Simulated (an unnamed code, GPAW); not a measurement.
# Ga2TeS (model structure): what the settings do to the optical spectrum

How far do the settings move the optical read-outs of Ga2TeS (model structure)? The cell was made here by substitution or stacking, whether or not such a phase is known. The cell is first relaxed with the unnamed code.

Method: DFT, RPBE, plane-wave PAW (GPAW data sets), scalar-relativistic, RPA, optical limit, in GPAW 26.7.0.

## Step 1: Starting point

The cell holds 4 atoms: 1 Te, 2 Ga and 1 S. Cell: a = 3.856 Å, b = 3.856 Å, c = 33.552 Å, α = 90.0°, β = 90.0°, γ = 120.0°. All Se replaced by Te in a single layer of Ga2SeS. Vacuum lies along c. The height across the vacuum is the one that the program set for its solve, not the one typed.

## Step 2: Relaxation

Spectra hang on bond lengths, so the cell is first brought to its minimum.

This step: DFT, RPBE, plane-wave PAW, default files, scalar-relativistic, relaxation (unnamed code).

File input.yaml:

```yaml
crystal:
  lattice:
    - [3.8559378695, -2.9e-09, 0.0]
    - [-1.9279689323, 3.3393401519, 0.0]
    - [0.0, 0.0, 20.71316188]
  atoms:
    - { symbol: Te, position: [0.0, 0.0, 0.38229798] }
    - { symbol: Ga, position: [0.6666666667, 0.3333333333, 0.56615765] }
    - { symbol: Ga, position: [0.6666666667, 0.3333333333, 0.4426425] }
    - { symbol: S, position: [0.0, 0.0, 0.61770202] }
  periodic: [true, true, false]
kpoints:
  mp_grid: { grid: [7, 7, 1] }
scf:
  occupations: { method: fermi_dirac, width: 0.05 }
hamiltonian:
  xc: rpbe
output:
  forces: true
  stress: true
relax:
  f_tol: 0.02
  max_steps: 50
  cell: {}
```

On the command line:

```bash
$ dft run input.yaml --threads 1 --pin off --max-ram 4096MiB --backend cpu --events-out ev --progress --plain --runs-dir out
```

Numbers of over 12 decimals in the logs are rounded to 6 here.

Log:

```text
[...]
cell:  # Å, volume = 453.4373 Å³
    - [3.950341, -2.934638741690093e-9, 0]
    - [-1.975171, 3.421096, 0]
    - [0, 0, 33.551924]
  atoms:
    - { symbol: Te, position: [-2.775557561589026e-17, 3.046722663392976e-19, 0.235064] }
    - { symbol: Ga, position: [0.666667, 0.333333, 0.350396] }
    - { symbol: Ga, position: [0.666667, 0.333333, 0.275924] }
    - { symbol: S, position: [-2.77555756163456e-17, 8.354922211169718e-19, 0.378742] }
[key lines of the parts left out:]
SCF converged after 10 iterations
Free energy (F): -15473.494423 eV
Fermi energy:    -4.762938 eV
P = ½ c Tr σ = 0.0299 N/m
```

Elapsed: 48 s, on 1 thread of Arm Neoverse V2, shared host; peak memory 0.55 GiB.

With the open boundary the program solves in a cell lengthened to 33.6 Å along the normal; volumes below are of that cell.

Relaxation path:

```csv
step,energy less that of the first step (eV),largest force component (eV/Å),volume (Å³)
1,0.0000,1.6682,432.02
2,-0.1129,0.9329,447.33
3,-0.1720,0.1193,452.22
4,-0.1735,0.0204,452.64
5,-0.1736,0.0041,453.44
6*,-0.1746,0.0041,453.44
```

Relaxation steps marked * repeat the geometry before them on a plane-wave basis chosen anew for their cell, so energy and pressure can jump there.

The run keeps the 6 symmetry operations that it works with, so distortions that break them were not tested.

```csv
cell as run,before,after,change
a (Å),3.856,3.950,+2.4 %
b (Å),3.856,3.950,+2.4 %
```

The atoms that moved most (Å, along periodic axes as changes of fractional coordinates times the final cell, across vacuum about the mean position):

```csv
atom,dx,dy,dz,length
Ga3,0.000,0.000,0.089,0.089
S4,0.000,0.000,-0.087,0.087
Te1,0.000,0.000,-0.032,0.032
Ga2,0.000,0.000,0.030,0.030
```

Final coordinates:

```
Te Ga S
1.0
     3.95034    0.00000    0.00000
    -1.97517    3.42110    0.00000
     0.00000    0.00000   33.55192
Te Ga S
1 2 1
Direct
  0.00000 0.00000 0.23506
  0.66667 0.33333 0.35040
  0.66667 0.33333 0.27592
  0.00000 0.00000 0.37874
```

The relaxation ends with a largest force component of 0.0041 eV/Å.

## Step 3: Ground state

The self-consistent density comes first; it also tells whether there is a gap, which decides the occupations and the need for a Drude term.

This step: DFT, RPBE, plane-wave PAW (GPAW data sets), scalar-relativistic, ground state (GPAW 26.7.0).

The cell differs from the one that the last finished run ended in (c 33.552 → 20.713 Å).

File gs.py:

```python
from ase import Atoms
from ase.dft.bandgap import bandgap
from gpaw import GPAW, PW, FermiDirac

atoms = Atoms(['Te', 'Ga', 'Ga', 'S'],
              cell=[[3.950341068028, -0.000000002893, 0.000000000000],
                    [-1.975170531508, 3.421095719972, 0.000000000000],
                    [0.000000000000, 0.000000000000, 20.713161880000]],
              scaled_positions=[[1.000000000000, 0.000000000000, 0.383633074200],
                                [0.666666666667, 0.333333333333, 0.570450923400],
                                [0.666666666667, 0.333333333333, 0.449819985700],
                                [1.000000000000, 0.000000000000, 0.616366925800]],
              pbc=[True, True, False])
atoms.calc = GPAW(mode=PW(400), xc='RPBE', kpts={'size': (7, 7, 1), 'gamma': True},
                  occupations=FermiDirac(0.05), maxiter=150, txt='gs.txt')
print('energy (eV)', atoms.get_potential_energy())
print('Fermi level (eV)', atoms.calc.get_fermi_level())
print('valence electrons', atoms.calc.get_number_of_electrons())
print('gap (eV)', bandgap(atoms.calc, output=None)[0])
print('direct gap (eV)', bandgap(atoms.calc, direct=True, output=None)[0])
atoms.calc.write('gs.gpw')
```

On the command line:

```bash
$ OMP_NUM_THREADS=1 python gs.py
```

Log:

```text
__  _  _
 | _ |_)|_||  |
 |__||  | ||/\| - 26.7.0

Versions:
  Python: 3.12.14
  ASE:    3.29.0
  Numpy:  2.5.5
  Scipy:  1.18.1
  Libxc:  7.0.0

Input parameters:
  mode=PW(ecut=400.0),
  kpts=MonkhorstPack(size=(7, 7, 1), gamma=True),
  maxiter=150,
  occupations=Occupations(name='fermi-dirac', width=0.05, fixmagmom=False),
  xc=XC(name='RPBE')

Diagonalizing LCAO Hamiltonian
Converting LCAO to pw mode

            S
[...]
|          2 |        -7.658 |     2.000 |
[...]
|         13 |         2.824 |     0.000 |
|         14 |         3.441 |     0.000 |

Gap: 1.003 eV
Transition (v -> c):
  (s=0, k=0, n=8, [0.00, 0.00, 0.00]) -> (s=0, k=0, n=9, [0.00, 0.00, 0.00])
No difference between direct/indirect transitions
vacuum-level: 3.559  # V

--- standard output ---
energy (eV) -13.704844
Fermi level (eV) -1.209943
valence electrons 18.0
gap (eV) 1.003440
direct gap (eV) 1.003440
[key lines of the parts left out:]
Converged in 12 steps
Free energy:     -13.704845
dipole moment: (-12.022200, -27.122449, -0.074994)  # |e|*Ang
```

This step gave:

* energy: -13.70 eV
* Fermi energy: -1.210 eV
* gap on the k-mesh: 1.003 eV
* direct gap on the mesh: 1.003 eV
* electrons: 18

There is a gap, 1.00 eV on this mesh (points off the mesh can give less), so no carriers' term is needed.

## Step 4: Bands for the response

At the fixed density, many empty bands are solved on the mesh of the response, since the spectrum sums over them.

This step: DFT, RPBE, plane-wave PAW (GPAW data sets), scalar-relativistic, bands at fixed density (GPAW 26.7.0).

File nscf.py:

```python
from ase.dft.bandgap import bandgap
from gpaw import GPAW, FermiDirac

calc = GPAW('gs.gpw').fixed_density(kpts={'size': (24, 24, 1), 'gamma': True}, nbands=62, convergence={'bands': 56},
                                    occupations=FermiDirac(0.001), txt='nscf.txt')
print('gap (eV)', bandgap(calc, output=None)[0])
print('direct gap (eV)', bandgap(calc, direct=True, output=None)[0])
print('top band over the Fermi level (eV)', min(calc.get_eigenvalues(kpt=k)[55] for k in range(len(calc.get_ibz_k_points()))) - calc.get_fermi_level())
calc.write('full.gpw', mode='all')
```

On the command line:

```bash
$ OMP_NUM_THREADS=1 python nscf.py
```

Log:

```text
Diagonalizing LCAO Hamiltonian
Converting LCAO to pw mode
convergence criteria:
- Maximum integral of absolute [eigenst]ate change: 4e-08 eV^2 / valence electron
maximum number of iterations: 150

SCF iterations
|iter     |      energy | eigst |  dens |
|iter:   1||             | +3.67 |       |
|iter:   2||             | +2.31 |       |
|iter:   3||             | +1.30 |       |
[...]
|iter:  13||             | -6.54 |       |
|iter:  14||             | -6.98 |       |
|iter:  15||             | -7.41c|       |
SCF steps: 15
  __  _  _
 | _ |_)|_||  |
 |__||  | ||/\| - 26.7.0

Versions:
  Python: 3.12.14
  ASE:    3.29.0
  Numpy:  2.5.5
  Scipy:  1.18.1
  Libxc:  7.0.0

Input parameters:
  mode=PW(ecut=400.0),
  convergence={'bands': 56},
  gpts=array([20, 20, 96]),
  kpts=MonkhorstPack(size=(24, 24, 1), gamma=True),
  maxiter=150,
  nbands=62,
  occupations=Occupations(name='fermi-dirac', width=0.001, fixmagmom=False),
  parallel={},
  xc=XC(name='RPBE')

--- standard output ---
gap (eV) 1.003440
direct gap (eV) 1.003440
top band over the Fermi level (eV) 17.229016
```

## Step 5: Dielectric function, RPA

Local fields let the induced charge screen the field inside the cell, which as a rule lowers ε, most along directions where the density is uneven.

This step: DFT, RPBE, plane-wave PAW (GPAW data sets), scalar-relativistic, RPA, optical limit (GPAW 26.7.0).

File df.py:

```python
from gpaw.response.df import DielectricFunction

df = DielectricFunction('full.gpw', frequencies={'type': 'nonlinear', 'domega0': 0.03, 'omega2': 8},
                        ecut=50,
                        eta=0.05,
                        nbands=56,
                        truncation='2D',
                        txt='df.txt')
for direction in ['x', 'z']:
    df.get_polarizability(xc='RPA', direction=direction, filename=f'df_{direction}.csv')
```

On the command line:

```bash
$ OMP_NUM_THREADS=1 python df.py
```

Log:

```text
Using integrator: PointIntegrator
NonLinearFrequencyDescriptor(from 0.000 to 32.111 eV, 403 points)
Nonperiodic BCs:  [False False  True]
Using integrator: PointIntegrator
NonLinearFrequencyDescriptor(from 0.000 to 32.111 eV, 403 points)
Nonperiodic BCs:  [False False  True]

Calculating chi0 body with:
    Ground state adapter containing:
    Number of spins: 1
    Number of kpoints: 576
    Number of irreducible kpoints: 61
    Number of completely occupied states: 9
    Number of partially occupied states: 9

    Linear response parametrization:
    q_c: [0.0, 0.0, 0.0]
[...]
Calculating chi0 optical extensions with:
    Ground state adapter containing:
    Number of spins: 1
    Number of kpoints: 576
    Number of irreducible kpoints: 61
    Number of completely occupied states: 9
    Number of partially occupied states: 9

    Linear response parametrization:
    Number of frequency points: 403
    Planewave cutoff: 50.0
    Number of bands: 56
    Number of planewaves: 215
    Broadening (eta): 0.05
Integrating chi0 head and wings.

Symmetries of q_c:
    Direct symmetries (Uq -> q): 6
    Indirect symmetries (TUq -> q): 6
In total 12 allowed symmetries.

61 groups of equivalent kpoints. 89.409722% reduction.

Integral kind: spectral function wings
```

Read-outs, printed or worked out from the files:

| Item | Value |
| --- | --- |
| static polarisability along x | 4.600 Å |

The absorbance of the free sheet, E ∥ x has structure finer than the step of the table below, so its rows give means over 0.5 eV, whole bins alone (the curve runs from 0 to 17.2 eV). Peaks (eV: height): 3.55: 22.9, 4.47: 20.2, 5.82: 17.8.

Sum at mesh points, not converged in k; values under the direct gap are tails of Lorentzian lines. Absorbance of the free sheet, E ∥ x against photon energy; means over each step:

photon energy (eV), absorbance of the free sheet, E ∥ x (%) and a bar:
```
      0.5        0.0 
      1.0        0.2 
      1.5        0.4 #
      2.0        0.7 #
      2.5        1.5 ##
      3.0        6.8 ###########
      3.5       17.6 #############################
      4.0       16.2 ###########################
      4.5       18.3 ##############################
      5.0       15.4 #########################
      5.5       14.3 #######################
      6.0       15.1 #########################
      6.5       11.9 ###################
      7.0       11.0 ##################
      7.5        9.6 ################
      8.0        8.7 ##############
      8.5        6.7 ###########
      9.0        7.2 ############
      9.5        6.5 ###########
     10.0        5.4 #########
     10.5        4.7 ########
     11.0        4.6 ########
     11.5        4.2 #######
     12.0        3.4 ######
     12.5        3.0 #####
     13.0        2.8 #####
     13.5        2.9 #####
     14.0        2.9 #####
     14.5        2.4 ####
     15.0        2.3 ####
     15.5        2.5 ####
     16.0        2.8 #####
     16.5        2.5 ####
```

## Step 6: Fewer bands

Transitions reach only as high as the empty bands summed, and the bands left out also lower the static response.

Edit df.py of step 5 so:

```diff
@@ -5,6 +5,6 @@
                         eta=0.05,
-                        nbands=56,
+                        nbands=24,
                         truncation='2D',
                         txt='df.txt')
-for direction in ['x', 'z']:
+for direction in ['x']:
     df.get_polarizability(xc='RPA', direction=direction, filename=f'df_{direction}.csv')
```

On the command line:

```bash
$ OMP_NUM_THREADS=1 python df.py
```

Log:

```text
Using integrator: PointIntegrator
NonLinearFrequencyDescriptor(from 0.000 to 23.009 eV, 351 points)
Nonperiodic BCs:  [False False  True]
Using integrator: PointIntegrator
NonLinearFrequencyDescriptor(from 0.000 to 23.009 eV, 351 points)
Nonperiodic BCs:  [False False  True]

Calculating chi0 body with:
    Ground state adapter containing:
    Number of spins: 1
    Number of kpoints: 576
    Number of irreducible kpoints: 61
    Number of completely occupied states: 9
    Number of partially occupied states: 9

    Linear response parametrization:
    q_c: [0.0, 0.0, 0.0]
[...]
Calculating chi0 optical extensions with:
    Ground state adapter containing:
    Number of spins: 1
    Number of kpoints: 576
    Number of irreducible kpoints: 61
    Number of completely occupied states: 9
    Number of partially occupied states: 9

    Linear response parametrization:
    Number of frequency points: 351
    Planewave cutoff: 50.0
    Number of bands: 24
    Number of planewaves: 215
    Broadening (eta): 0.05
Integrating chi0 head and wings.

Symmetries of q_c:
    Direct symmetries (Uq -> q): 6
    Indirect symmetries (TUq -> q): 6
In total 12 allowed symmetries.

61 groups of equivalent kpoints. 89.409722% reduction.

Integral kind: spectral function wings
```

Read-outs, printed or worked out from the files:

* static polarisability along x: 4.566 Å

The runs together. Table of absorbance of the free sheet by photon energy; read off at these points:

```csv
photon energy (eV),base run (%),fewer bands (%)
0.00,0,0
0.50,0.00754,0.00752
1.00,0.298,0.298
1.50,0.380,0.381
2.00,0.601,0.601
2.50,1.30,1.29
3.00,7.63,7.58
3.50,20.7,20.4
4.00,14.9,14.7
4.50,19.4,19.3
4.93,16.2,16.0
5.00,16.0,15.9
5.50,12.8,-
5.82,17.7,-
6.00,13.6,-
6.23,15.6,-
6.50,11.2,-
7.00,11.2,-
7.50,9.26,-
8.00,9.16,-
8.50,6.51,-
9.00,7.74,-
9.50,6.59,-
10.00,5.06,-
10.50,4.69,-
11.00,4.64,-
11.50,4.16,-
12.00,3.47,-
12.50,2.98,-
13.00,2.66,-
13.50,2.96,-
14.00,2.95,-
14.50,2.42,-
15.00,2.20,-
15.50,2.46,-
16.00,2.83,-
16.50,2.56,-
17.00,2.07,-
```

The static polarisability goes from 4.60 to 4.57 Å.

## Step 7: Scissors of 2 eV

A scissors shift moves all empty bands up rigidly, as a cheap stand-in for the quasiparticle correction.

Edit df.py of step 6 so:

```diff
@@ -5,4 +5,5 @@
                         eta=0.05,
-                        nbands=24,
+                        nbands=56,
                         truncation='2D',
+                        eshift=2,
                         txt='df.txt')
```

On the command line:

```bash
$ OMP_NUM_THREADS=1 python df.py
```

Log:

```text
Using integrator: PointIntegrator
NonLinearFrequencyDescriptor(from 0.000 to 32.111 eV, 403 points)
Nonperiodic BCs:  [False False  True]
Using integrator: PointIntegrator
NonLinearFrequencyDescriptor(from 0.000 to 32.111 eV, 403 points)
Nonperiodic BCs:  [False False  True]

Calculating chi0 body with:
    Ground state adapter containing:
    Number of spins: 1
    Number of kpoints: 576
    Number of irreducible kpoints: 61
    Number of completely occupied states: 9
    Number of partially occupied states: 9

    Linear response parametrization:
    q_c: [0.0, 0.0, 0.0]
[...]
Calculating chi0 optical extensions with:
    Ground state adapter containing:
    Number of spins: 1
    Number of kpoints: 576
    Number of irreducible kpoints: 61
    Number of completely occupied states: 9
    Number of partially occupied states: 9

    Linear response parametrization:
    Number of frequency points: 403
    Planewave cutoff: 50.0
    Number of bands: 56
    Number of planewaves: 215
    Broadening (eta): 0.05
Integrating chi0 head and wings.

Symmetries of q_c:
    Direct symmetries (Uq -> q): 6
    Indirect symmetries (TUq -> q): 6
In total 12 allowed symmetries.

61 groups of equivalent kpoints. 89.409722% reduction.

Integral kind: spectral function wings
```

Numbers from this step:

| Property | Result |
| --- | --- |
| static polarisability along x | 3.170 Å |

The sum runs over mesh points 0.08 Å⁻¹ apart with no interpolation, so peaks are partly noise of the mesh and static values carry its error.

The absorbance of the free sheet has structure finer than the step of the table below, so its rows give means over 0.5 eV, whole bins alone (the curve runs from 0 to 17.2 eV). Peaks (eV: height): base run 3.55: 22.9, 4.47: 20.2, 5.82: 17.8; scissors of 2 eV 5.56: 30.5, 6.44: 26.7, 7.79: 22.4.

The runs together. Absorbance of the free sheet against photon energy; means over each step:

```csv
photon energy (eV),base run (%),scissors of 2 eV (%)
0.5,0.00938,0.00143
1.0,0.244,0.00571
1.5,0.412,0.0141
2.0,0.700,0.0297
2.5,1.52,0.0687
3.0,6.85,0.719
3.5,17.6,0.980
4.0,16.2,1.41
4.5,18.3,2.70
5.0,15.4,10.8
5.5,14.3,24.6
6.0,15.1,22.5
6.5,11.9,24.4
7.0,11.0,20.4
7.5,9.61,18.7
8.0,8.75,19.3
8.5,6.74,15.2
9.0,7.18,13.9
9.5,6.53,12.1
10.0,5.38,10.9
10.5,4.71,8.41
11.0,4.60,8.86
11.5,4.15,8.03
12.0,3.42,6.56
12.5,3.00,5.72
13.0,2.82,5.56
13.5,2.94,5.00
14.0,2.86,4.11
14.5,2.42,3.59
15.0,2.27,3.37
15.5,2.54,3.50
16.0,2.83,3.39
16.5,2.53,2.86
```

The static polarisability goes from 4.60 to 3.17 Å.

[end of part 1 of 2]

[Machine, clock and banner lines and Python warnings are left out of the logs.]

[Logs are printed without paths, hosts, clocks, repeated set-up lines and the standing remarks that a program may print on its own settings, such as how far it seeks lower states.]

[Hosts, paths, dates, database ids (printed as entryN), source tags and the programs' standing remarks are cut or masked in the printed files.]
